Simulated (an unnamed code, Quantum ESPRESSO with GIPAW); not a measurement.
# BaF2: reducing one 19F shielding tensor by hand

A GIPAW calculation (PBEsol, plane-wave PAW, Quantum ESPRESSO with GIPAW in a patched development version; no macroscopic shape term) gives this shielding tensor, in ppm and Cartesian axes, for one F site of BaF2 (atom 5; bound to Ba6; site symmetry -3m):

```
    205.06        0.00        0.00
      0.00      205.06        0.00
      0.00        0.00      221.75
```

The cell is the P6_3/mmc form of a database entry, static and at 0 K, with no spin-orbit coupling beside its heavy atoms.

Reference lines, from the same functional and files: 19F: δ = (81.4 − σ) / 1.311, zero at CFCl3, fitted to 13 measured values, from BaLiF3, CdF2, InF3, K3YF6, KF, LiF, MgF2, NaF and YF3 and others, with a scatter of 4.9 ppm r.m.s. (this compound left out) (CaF2, LaF3 and ScF3 fall off this line, as semilocal functionals put their cations' empty d or f shells too low, and are left out), on σ without the shape term. Kinds of site that fitted badly were split off after the misses were seen, so the scatter is that of the points kept.

**Task.** Find the isotropic shielding, the principal values, span and skew, and the reduced anisotropy and asymmetry, and turn them into shifts.

1. The isotropic value is a third of the trace: (205.06 + 205.06 + 221.75) / 3 = 210.6 ppm.

2. Line positions depend to first order on the symmetric part alone, (σ + σᵀ)/2, which here differs from the tensor by rounding at most. Less the isotropic value it is

```
     -5.56        0.00        0.00
      0.00       -5.56        0.00
      0.00        0.00       11.13
```

3. For this traceless matrix D, let p = tr(D²)/6 = 30.95 and q = det(D)/2 = 172.2. With φ = arccos(q / p^(3/2)) / 3 = 0.00°, the eigenvalues are 2√p cos(φ + 120°·m): 11.1, -5.6 and -5.6. So σ11 = 205.1, σ22 = 205.1 and σ33 = 221.8 ppm.

4. Span Ω = σ33 − σ11 = 16.7 ppm. Skew κ = 3(σ_iso − σ22)/Ω = 1.00.

5. In the Haeberlen order, zz is the value farthest from σ_iso (221.8), yy the nearest (205.1). The reduced anisotropy is σ_zz − σ_iso = 11.1 ppm and η = (σ_yy − σ_xx)/(σ_zz − σ_iso) = 0.00. η = 0 and κ = ±1 follow from the axis through the site.

6. On the shift scale δ = (81.4 − σ) / 1.311: δ_iso = -98.6 ppm, δ11 = -94.3, δ22 = -94.3, δ33 = -107.0 ppm. From the shielding alone, a static powder pattern of a rigid site has its edges at δ11 and δ33 and its peak at δ22; dipolar couplings among these abundant spins would blur it. The line's scatter, 4.9 ppm, is the least error to expect on δ_iso. The slope was fitted to isotropic values, so its use on principal values is an assumption.

Measured cost of this study's runs, whether or not they are used above (PBEsol, BaF2, 6 atoms, k-mesh 4×4×3, cutoff 55 Ry), all on 2 MPI ranks of Arm Neoverse V2, shared host:

| program | run | wall time |
| --- | --- | --- |
| Quantum ESPRESSO's pw.x | SCF | 22 s |
| Quantum ESPRESSO's gipaw.x | NMR shieldings | 3.3 min |

Each time is that of one step. Some steps read the files of earlier runs, which need not all be listed here.

[Banner, clock, file and message-heading lines were taken out of the pw.x and gipaw.x logs.]

[Logs are printed without paths, hosts, clocks, repeated set-up lines and the standing remarks that a program may print on its own settings, such as how far it seeks lower states.]

[Hosts, paths, dates, database ids (printed as entryN), source tags and the programs' standing remarks are cut or masked in the printed files.]

[This study's Quantum ESPRESSO runs used a patched development version (8.0dev).]
